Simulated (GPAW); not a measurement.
**MgTe (F-43m): G0W0 with GPAW, start to end**

Aim: the G0W0 gap of MgTe (F-43m) on LDA, step by step.

Calculated with GPAW 26.7.0; LDA and many-body steps on it, plane waves.

## (1) The structure

Symmetry: F-43m, No. 216, cubic system. The conventional cell has a = 6.464 Å, b = 6.464 Å, c = 6.464 Å, α = 90.00°, β = 90.00°, γ = 90.00°. Mg has 4 Te at 2.80 Å nearest. Te has 4 Mg at 2.80 Å nearest. Farther neighbours and most contacts between anions are not listed.

Structure file:

```cif
data_structure
_symmetry_space_group_name_H-M 'F-43m'
_symmetry_Int_Tables_number 216
_cell_length_a 6.4640
_cell_length_b 6.4640
_cell_length_c 6.4640
_cell_angle_alpha 90.000
_cell_angle_beta 90.000
_cell_angle_gamma 90.000
_cell_volume 270.09
loop_
_atom_site_label
_atom_site_type_symbol
_atom_site_symmetry_multiplicity
_atom_site_Wyckoff_symbol
_atom_site_fract_x
_atom_site_fract_y
_atom_site_fract_z
_atom_site_occupancy
Mg1 Mg 4 a 0.00000 0.00000 0.00000 1
Te1 Te 4 c 0.25000 0.25000 0.25000 1
```

The cell and positions are those that the Materials Project relaxed with its own functionals (PBE, PBE+U or r2SCAN), kept fixed. Spin-orbit coupling is left out unless a step names it.

## (2) Ground state

This step: GPAW 26.7.0; DFT, LDA, plane waves, PAW.

The ground-state density comes first.

run.py

```python
import json
import numpy as np
from gpaw.mpi import world
from ase import Atoms
from gpaw import GPAW, PW, FermiDirac

atoms = Atoms(['Mg', 'Te'],
    cell=[[0.0000000000, 3.2319988239, 3.2319988239],
      [3.2319988239, 0.0000000000, 3.2319988239],
      [3.2319988239, 3.2319988239, 0.0000000000]],
    scaled_positions=[[0.0000000000, 0.0000000000, 0.0000000000],
      [0.7500000000, 0.7500000000, 0.7500000000]],
    pbc=(True, True, True))
calc = GPAW(mode=PW(450),
    xc='LDA',
    kpts={'size': (6, 6, 6), 'gamma': True},
    occupations=FermiDirac(0.001),
    nbands=-7,
    convergence={'density': 1e-6, 'bands': -3},
    maxiter=100,
    txt='gs.txt')
atoms.calc = calc
res = {'energy': atoms.get_potential_energy()}
kpts = calc.get_ibz_k_points()
res['kpts'] = kpts
res['eigenvalues'] = [calc.get_eigenvalues(kpt=k) for k in range(len(kpts))]
res['n_electrons'] = calc.get_number_of_electrons()
calc.write('gs.gpw')

if world.rank == 0:
    with open('result.json', 'w') as f:
        json.dump(res, f, default=lambda x: x.tolist())
```

Launch:

```console
mpirun -n 4 gpaw python run.py
```

Numbers of over 12 decimals in the logs are rounded to 6 here.

The log of the run:

```text
__  _  _
 | _ |_)|_||  |
 |__||  | ||/\| - 26.7.0

Input parameters:
  mode=PW(ecut=450.000000),
  convergence={'density': 1e-06, 'bands': -3},
  kpts=MonkhorstPack(size=(6, 6, 6), gamma=True),
  maxiter=100,
  nbands=-7,
  occupations=Occupations(name='fermi-dirac', width=0.001, fixmagmom=False),
  xc=XC(name='LDA')
  [... matrices ...]
Diagonalizing LCAO Hamiltonian
Converting LCAO to pw mode

                      Te

       Mg

Atoms  # Å, Bohr magnetons
|   | symbol |        x |        y |        z |    initial magnetic moments |
| 0 |     Mg | 0.000000 | 0.000000 | 0.000000 | ( 0.0000,  0.0000,  0.0000) |
| 1 |     Te | 4.847998 | 4.847998 | 4.847998 | ( 0.0000,  0.0000,  0.0000) |

Unit cell  # Å
| periodic |        x |        y |        z |  lengths |    angles |
|      yes | 0.000000 | 3.231999 | 3.231999 | 4.570737 | 60.000000 |
|      yes | 3.231999 | 0.000000 | 3.231999 | 4.570737 | 60.000000 |
|      yes | 3.231999 | 3.231999 | 0.000000 | 4.570737 | 60.000000 |

Number of symmetries: 24
Symmetry operations  # r_c * U_cc + t_c -> r_c
|    | kind |            matrix            |
|  0 |  E   |  1, 0, 0,  0, 1, 0,  0, 0, 1 |
|  1 |  σ   |  1, 0, 0,  0, 0, 1,  0, 1, 0 |
|  2 |  σ   |  1, 0,-1,  0, 1,-1,  0, 0,-1 |
|  3 |  C3  |  1, 0,-1,  0, 0,-1,  0, 1,-1 |
|  4 |  C3  |  1,-1, 0,  0,-1, 1,  0,-1, 0 |
|  5 |  σ   |  1,-1, 0,  0,-1, 0,  0,-1, 1 |
|  6 |  σ   |  0, 1, 0,  1, 0, 0,  0, 0, 1 |
|  7 |  C3  |  0, 1, 0,  0, 0, 1,  1, 0, 0 |
|  8 |  C2  |  0, 1,-1,  1, 0,-1,  0, 0,-1 |
|  9 |  S4  |  0, 1,-1,  0, 0,-1,  1, 0,-1 |
| 10 |  C3  |  0, 0, 1,  1, 0, 0,  0, 1, 0 |
| 11 |  σ   |  0, 0, 1,  0, 1, 0,  1, 0, 0 |
| 12 |  S4  |  0, 0,-1,  1, 0,-1,  0, 1,-1 |
| 13 |  C3  |  0, 0,-1,  0, 1,-1,  1, 0,-1 |
| 14 |  S4  |  0,-1, 1,  1,-1, 0,  0,-1, 0 |
| 15 |  C2  |  0,-1, 1,  0,-1, 0,  1,-1, 0 |
| 16 |  C3  |  0,-1, 0,  1,-1, 0,  0,-1, 1 |
| 17 |  S4  |  0,-1, 0,  0,-1, 1,  1,-1, 0 |
| 18 |  S4  | -1, 1, 0, -1, 0, 1, -1, 0, 0 |
| 19 |  C3  | -1, 1, 0, -1, 0, 0, -1, 0, 1 |
| 20 |  C3  | -1, 0, 1, -1, 1, 0, -1, 0, 0 |
| 21 |  S4  | -1, 0, 1, -1, 0, 0, -1, 1, 0 |
| 22 |  σ   | -1, 0, 0, -1, 1, 0, -1, 0, 1 |
| 23 |  C2  | -1, 0, 0, -1, 0, 1, -1, 1, 0 |

BZ-sampling:
  Number of BZ points: 216
  Number of IBZ points: 16

  Monkhorst-Pack size: [6, 6, 6]
  Monkhorst-Pack shift: [0.083333, 0.083333, 0.083333]

K-points  # in reciprocal-cell coordinates
|     |                                coordinates |     weight |
|   0 | (  0.00000000,   0.00000000,   0.00000000) | 0.00462963 |
|   1 | (  0.16666667,   0.16666667,   0.00000000) | 0.02777778 |
|   2 | (  0.16666667,   0.16666667,   0.16666667) | 0.03703704 |
|   3 | (  0.33333333,   0.16666667,   0.16666667) | 0.05555556 |
|   4 | (  0.33333333,   0.33333333,  -0.33333333) | 0.05555556 |
|   5 | (  0.33333333,   0.33333333,   0.00000000) | 0.02777778 |
|   6 | (  0.33333333,   0.33333333,   0.16666667) | 0.11111111 |
|   7 | (  0.33333333,   0.33333333,   0.33333333) | 0.03703704 |
|   8 | (  0.50000000,   0.33333333,  -0.33333333) | 0.11111111 |
|   9 | (  0.50000000,   0.33333333,  -0.16666667) | 0.05555556 |
| ... |                                            |            |
|  15 | (  0.50000000,   0.50000000,   0.50000000) | 0.01851852 |

Plane wave coefficients: 1484
Cutoff: 450.000000 eV

Spin-components: 1 (collinear spins)
Bands:           15
Projectors:      10
Spin-degeneracy: 2
Datatype:        complex128

  Storage: CPU
  Wave functions: 5_602_560 bytes (1_400_640 per core)
  Projectors: 7_843_584 bytes (1_960_896 per core)
  [... matrices ...]
Parallelization:
  kpt:    4
  domain: 1
  band:   1

Density:
  Valence electrons: 16.0
  Components: 1
  Grid points: [24 24 24]
  Charge: 0.0  # |e|

Potential:
  Grid points: [24 24 24]

species:
  Mg:
    name:    Magnesium
    Z:       12.0
    valence: 10
    core:    2
    charge:  0.0  # [|e|]
    compensation charges:
      type: gauss
      rc: 0.33  # [Å]
      lmax: 2
    cutoffs:
      filter: 1.86  # [Å]
      core: 0.54  # [Å]
    projectors
    | kind |    occ | energy [eV] | rcut [Å] |
    |   2s |  2.000 |     -79.291 |    1.090 |
    |   3s |  2.000 |      -4.782 |    1.090 |
    |   2p |  6.000 |     -46.725 |    1.085 |
    |   3p |  0.000 |      -1.374 |    1.085 |
    |    d |        |       0.000 |    1.037 |

    Using partial waves for Mg as LCAO basis

  Te:
    name:    Tellurium
    Z:       52.0
    valence: 6
    core:    46
    charge:  0.0  # [|e|]
    compensation charges:
      type: gauss
      rc: 0.36  # [Å]
      lmax: 2
    cutoffs:
      filter: 2.09  # [Å]
      core: 3.17  # [Å]
    projectors
    | kind |    occ | energy [eV] | rcut [Å] |
    |   5s |  2.000 |     -15.337 |    1.180 |
    |   5p |  4.000 |      -6.113 |    1.196 |
    |    s |        |      11.875 |    1.180 |
    |    p |        |      21.098 |    1.196 |
    |    d |        |       0.000 |    1.238 |

    Using partial waves for Te as LCAO basis

Reference energy: -190064.726160  # eV

eigensolver:
  PPCG
  Converge bands: -3
  niter=2

density mixing:
  MSR1-Mixer
  Pratt-step length: 0.05
  Maximum mixing coefficient: 0.75
  Old densities: 10
  SVD Regularization: 0.005
  Good broyden scale: 1.0
  Trust region scale: 1.0
  Backstep threshold: 4.0
  History deletion threshold: 6.0
  Fourier metric: weight=20.0, sigma=0.015

occupation numbers:
  Fermi-Dirac:
    width: 0.0010  # eV

poisson solver:
  ecut: 3600.000000  # eV

xc functional:
  name: None

Initialization done in: 0.638 s

convergence criteria:
- Maximum integral of absolute [dens]ity change: 1e-06 electrons / valence electron
- Maximum [total energy] change in last 3 cyles: 0.0005 eV / valence electron
- Maximum integral of absolute [eigenst]ate change: 4e-08 eV^2 / valence electron
maximum number of iterations: 100

SCF iterations
|iter     |     time |      energy | eigst |  dens |
|iter:   1|  |   -7.606349 | +0.65 |       |
|iter:   2|  |   -7.574383 | -0.02 | -1.18 |
|iter:   3|  |   -7.419394 | -1.52 | -1.21 |
|iter:   4|  |   -7.419089 | -3.26 | -1.83 |
|iter:   5|  |   -7.419168c| -4.21 | -2.35 |
|iter:   6|  |   -7.419174c| -5.68 | -3.25 |
|iter:   7|  |   -7.419174c| -6.80 | -3.80 |
|iter:   8|  |   -7.419174c| -7.54c| -4.90 |
|iter:   9|  |   -7.419174c| -8.20c| -5.44 |
|iter:  10|  |   -7.419174c| -8.64c| -6.36c|

Converged in 10 steps
SCF loop duration: 1.329 s (0.133 s/step)
Energy contributions relative to reference atoms: (reference = -190064.726160)
  [... matrices ...]
Energy contributions:
  Kinetic:           9.943825
  Coulomb:          -9.402850
  Zero:              0.106083
  External:          0.000000
  Xc:               -8.066233
  Entropy:          -0.000000
  Spinorbit:         0.000000
  ----------------------------
  Free energy:      -7.419174
  Extrapolated:     -7.419174

dipole moment: (-4.998369, -4.998369, -4.998369)  # |e|*Ang

Fermi level: 2.691
Eigenvalues  # (at kpt = [0.000, 0.000, 0.000])
| band index |      eig [eV] | occ [0-2] |
|          0 |       -72.683 |     2.000 |
|          1 |       -40.124 |     2.000 |
|          2 |       -40.124 |     2.000 |
|          3 |       -40.124 |     2.000 |
|          4 |        -8.433 |     2.000 |
|          5 |         1.816 |     2.000 |
|          6 |         1.816 |     2.000 |
|          7 |         1.816 |     2.000 |
|          8 |         4.011 |     0.000 |
|          9 |         7.227 |     0.000 |
|         10 |         7.227 |     0.000 |
|         11 |         7.227 |     0.000 |
|         12 |        10.315 |     0.000 |
|         13 |        10.469 |     0.000 |
|         14 |        10.469 |     0.000 |

Gap: 2.195 eV
Transition (v -> c):
  (s=0, k=0, n=7, [0.00, 0.00, 0.00]) -> (s=0, k=0, n=8, [0.00, 0.00, 0.00])
No difference between direct/indirect transitions
# Writing to gs.gpw (mode='')
  [... matrices ...]
```

The job ended after 3.4 s (4 MPI ranks of Arm Neoverse V2, shared host; peak memory 0.61 GiB; 13 s of CPU time).

This step gave:

| Quantity | Value |
| --- | --- |
| total energy | -7.419 eV |
| gap | 2.195 eV |
| k of the valence top | 0, 0, 0 |
| k of the conduction bottom | 0, 0, 0 |
| least direct gap | 2.195 eV |

The gap is direct, at Γ.

## (3) Empty states on the mesh, 4×4×4 mesh, 443 bands

The sums over transitions need many empty states on a uniform mesh; this step solves for them.

run.py

```python
import json
import numpy as np
from gpaw.mpi import world
from gpaw import GPAW

calc = GPAW('gs.gpw').fixed_density(kpts={'size': (4, 4, 4), 'gamma': True},
    parallel={'domain': 1, 'band': 1},
    txt='nscf.txt')
calc.diagonalize_full_hamiltonian(nbands=443)
calc.write('full.gpw', mode='all')
res = {}
kpts = calc.get_ibz_k_points()
res['kpts'] = kpts
res['eigenvalues'] = [calc.get_eigenvalues(kpt=k) for k in range(len(kpts))]
res['n_electrons'] = calc.get_number_of_electrons()

if world.rank == 0:
    with open('result.json', 'w') as f:
        json.dump(res, f, default=lambda x: x.tolist())
```

Launch:

```console
mpirun -n 4 gpaw python run.py
```

The log of the run:

```text
Diagonalizing LCAO Hamiltonian
Converting LCAO to pw mode
convergence criteria:
- Maximum integral of absolute [eigenst]ate change: 4e-08 eV^2 / valence electron
maximum number of iterations: 100

SCF iterations
|iter     |     time |      energy | eigst |  dens |
|iter:   1|  |             | +0.65 |       |
|iter:   2|  |             | +0.27 |       |
|iter:   3|  |             | -1.55 |       |
|iter:   4|  |             | -3.01 |       |
|iter:   5|  |             | -4.39 |       |
|iter:   6|  |             | -5.69 |       |
|iter:   7|  |             | -6.77 |       |
|iter:   8|  |             | -7.68c|       |
SCF steps: 8
  __  _  _
 | _ |_)|_||  |
 |__||  | ||/\| - 26.7.0

Input parameters:
  mode=PW(ecut=450.000000),
  convergence={'density': 1e-06, 'bands': -3},
  gpts=array([24, 24, 24]),
  kpts=MonkhorstPack(size=(4, 4, 4), gamma=True),
  maxiter=100,
  nbands=15,
  occupations=Occupations(name='fermi-dirac', width=0.001, fixmagmom=False),
  parallel={'domain': 1, 'band': 1},
  xc=XC(name='LDA')
Matrix size: 1475x1475
# Writing to full.gpw (mode='all')
  [... matrices ...]

timing:  # [seconds]
  Total: 6.783  # ━━━━━━━━━━━━━━━━━━━━━━━━━━━━━━━━━━━━━━━━━━━━━━━━━━━━━━━━━━━
```

It took 9.3 s on 4 MPI ranks; peak memory 1.4 GiB.

Numbers from this step:

- gap: 2.195 eV
- k of the valence top: 0, 0, 0
- k of the conduction bottom: 0, 0, 0
- least direct gap: 2.195 eV
- k points computed: 8
- lowest point of the top converged band, above the valence top: 188.8441 eV

On this mesh the gap is 2.195 eV.

## (4) Screening and self-energy, 4×4×4 mesh, 201 bands, screening to 120 eV

G0W0 replaces the xc potential by the self-energy, built once from these orbitals. Only a window of levels is corrected, while the sums run over the empty bands that the input names.

This step: G0W0 on LDA, plane waves, PAW.

run.py

```python
import json
import numpy as np
from gpaw.mpi import world
from gpaw.response.g0w0 import G0W0

gw = G0W0('full.gpw',
    filename='gw',
    kpts=[0],
    bands=(6, 10),
    ecut=120,
    nbands=201,
    integrate_gamma='WS',
    ppa=True)
gw.calculate()
res = {mode: {k: v for k, v in r.items() if k != 'sigma_eskwn'}
       for mode, r in gw.all_results.items()}

if world.rank == 0:
    with open('result.json', 'w') as f:
        json.dump(res, f, default=lambda x: x.tolist())
```

Launch:

```console
mpirun -n 4 gpaw python run.py
```

The log of the run:

```text
Using integrator: PointIntegrator
FrequencyGridDescriptor(from 0.000+0.000j to 0.000+27.211j eV, 2 points)
Nonperiodic BCs:  [False False False]
Using integrator: PointIntegrator
FrequencyGridDescriptor(from 0.000+0.000j to 0.000+27.211j eV, 2 points)
Nonperiodic BCs:  [False False False]
  ___  _ _ _
 |   || | | |
 | | || | | |
 |__ ||_____|
 |___|

BZ k-points: Symmetries present (total): 24

  [... matrices ...]
64 k-points: 4 x 4 x 4 Monkhorst-Pack grid + [1/8,1/8,1/8]
8 k-points in the irreducible part of the Brillouin zone
       k-points in crystal coordinates                weights
   0:     0.00000000    0.00000000    0.00000000          1/64
   1:     0.25000000    0.25000000    0.00000000          6/64
   2:     0.25000000    0.25000000    0.25000000          8/64
   3:     0.50000000    0.25000000   -0.25000000          6/64
   4:     0.50000000    0.25000000    0.25000000         12/64
   5:     0.50000000    0.50000000    0.00000000          3/64
   6:     0.50000000    0.50000000    0.25000000         24/64
   7:     0.50000000    0.50000000    0.50000000          4/64

Distributing spins, k-points and bands (1 x 1 x 4) over 4 processes
Number of blocks: 1

Quasi particle states:
k-points (IBZ indices): [0]
Band range: (6, 10)
  [... matrices ...]
Computational parameters:
Plane wave cut-off: 120 eV
Number of bands: 201
Coulomb cutoff: None
Broadening: 0.1 eV

fxc modes: GW
Kernel: RPA
Using Godby-Needs plasmon-pole approximation:
  Fitting energy: i*E0, E0 = 1.000 Hartree
Summing all q:

Calculating screened Coulomb potential
No Coulomb truncation
FrequencyGridDescriptor(from 0.000+0.000j to 0.000+27.211j eV, 2 points)
Removing empty qpoint cache files...

Calculating chi0 body with:
    Ground state adapter containing:
    Number of spins: 1
    Number of kpoints: 64
    Number of irreducible kpoints: 8
    Number of completely occupied states: 8
    Number of partially occupied states: 8
    Occupied states memory: 1.6875 M / cpu

    Linear response parametrization:
    q_c: [0.0, 0.0, 0.0]
    Number of frequency points: 2
    Planewave cutoff: 120.0
    Number of bands: 201
    Number of planewaves: 181
    Broadening (eta): 1e-06
    comm.size: 4
    kncomm.size: 4
    blockcomm.size: 1

    Memory estimate of potentially large arrays:
        chi0_wGG: 0.999786 M / cpu
Integrating chi0 body.

Symmetries of q_c:
    Direct symmetries (Uq -> q): 24
    Indirect symmetries (TUq -> q): 24
In total 48 allowed symmetries.

  [... matrices ...]
8 groups of equivalent kpoints. 87.5% reduction.

Integral kind: response function
Integrating chi0 head and wings.

Symmetries of q_c:
    Direct symmetries (Uq -> q): 24
    Indirect symmetries (TUq -> q): 24
In total 48 allowed symmetries.

  [... matrices ...]
8 groups of equivalent kpoints. 87.5% reduction.

Integral kind: response function wings

Calculating chi0 body with:
    Ground state adapter containing:
    Number of spins: 1
    Number of kpoints: 64
    Number of irreducible kpoints: 8
    Number of completely occupied states: 8
    Number of partially occupied states: 8
    Occupied states memory: 1.6875 M / cpu

    Linear response parametrization:
[... the further q-points ...]

Results:
f:      Occupation numbers
eps:     KS-eigenvalues [eV]
vxc:     KS vxc [eV]
exx:     Exact exchange [eV]
sigma:   Self-energies [eV]
dsigma:  Self-energy derivatives
Z:       Renormalization factors
qp:      QP-energies [eV]

k-point 0 (0): (0.000, 0.000, 0.000)                GW
band       f     eps     vxc     exx   sigma  dsigma       Z      qp
                                                                   GW
   6   1.000   1.816 -13.797 -15.746   1.139  -0.274   0.785   1.180
   7   1.000   1.816 -13.797 -15.746   1.139  -0.274   0.785   1.180
   8   0.000   4.011 -11.099  -6.972  -3.275  -0.238   0.808   4.700
   9   0.000   7.227  -9.759  -5.165  -3.928  -0.263   0.792   7.754
```

It took 37 s on 4 MPI ranks; peak memory 1.2 GiB.

Numbers from this step:

```yaml
g0w0_gap_on_the_points_computed: 3.520 eV
least_direct_g0w0_gap_on_the_computed_points: 3.520 eV
z_at_the_valence_top: 0.7847
z_at_the_conduction_bottom: 0.8078
starting_gap_on_the_mesh: 2.195 eV
k_of_the_valence_top: 0, 0, 0
k_of_the_conduction_bottom: 0, 0, 0
```

The gap on the mesh goes from 2.20 eV to 3.52 eV, a correction of +1.32 eV.

Limits: finite bands, cutoff and mesh; no spin-orbit coupling. v1 is the top filled band, c1 the lowest empty one. Levels before and after the correction, in eV, zero at the valence-band top of each column:

```
           conduction bottom  valence top
Kohn-Sham               2.20         0.00
     G0W0               3.52         0.00
```

```csv
,level,energy (eV)
Kohn-Sham,Γ v2-v1,0.000
Kohn-Sham,Γ c1,2.195
Kohn-Sham,Γ c2,5.411
G0W0,Γ v2-v1,0.000
G0W0,Γ c1,3.520
G0W0,Γ c2,6.573
```

## (5) Where the time went

Times are wall times on 4 MPI ranks of Arm Neoverse V2, shared host, good to a factor of about two.

| step | time | share | memory (GiB) |
| --- | --- | --- | --- |
| ground state | 3.4 s | 7 % | 0.61 |
| empty states on the mesh | 9.3 s | 19 % | 1.4 |
| screening and self-energy | 37 s | 74 % | 1.2 |

## (6) Results

* LDA gap: 2.20 eV, direct
* G0W0 gap on the mesh: 3.52 eV
* GW settings: 4×4×4 mesh, 201 bands, screening to 120 eV, Godby-Needs plasmon pole
* known limits: not at the basis limit; no spin-orbit coupling

What this shows: G0W0 moves the gap on the mesh from 2.20 eV to 3.52 eV (+1.32 eV), with Z of 0.78 and 0.81 at the edges. Only 1 of the mesh's irreducible points was corrected, so a valley elsewhere could overtake. The dearest step here is «screening and self-energy». Bands and cutoff are finite, so the gap is not at the basis limit. The miss can reach some tenths of an eV and take either sign; the mesh is an error of its own. These stock PAW sets were not made for GW; the filled d or f shell of Te lies in the frozen core, which bears on start and correction. In the G0W0 run levels were corrected at 1 k point alone, so a gap called «on the mesh» is the least over those, and an edge elsewhere would be missed. The many-body steps are scalar-relativistic: spin-orbit coupling is not in them.

[Paths, hosts, dates, memory and timing lines, banners, echoed tables and standing remarks are left out of the program output.]

[Logs are printed without paths, hosts, clocks, repeated set-up lines and the standing remarks that a program may print on its own settings, such as how far it seeks lower states.]

[Runs of the session that timed out or met a known fault of the program may be left out.]

[Hosts, paths, dates, database ids (printed as entryN), source tags and the programs' standing remarks are cut or masked in the printed files.]
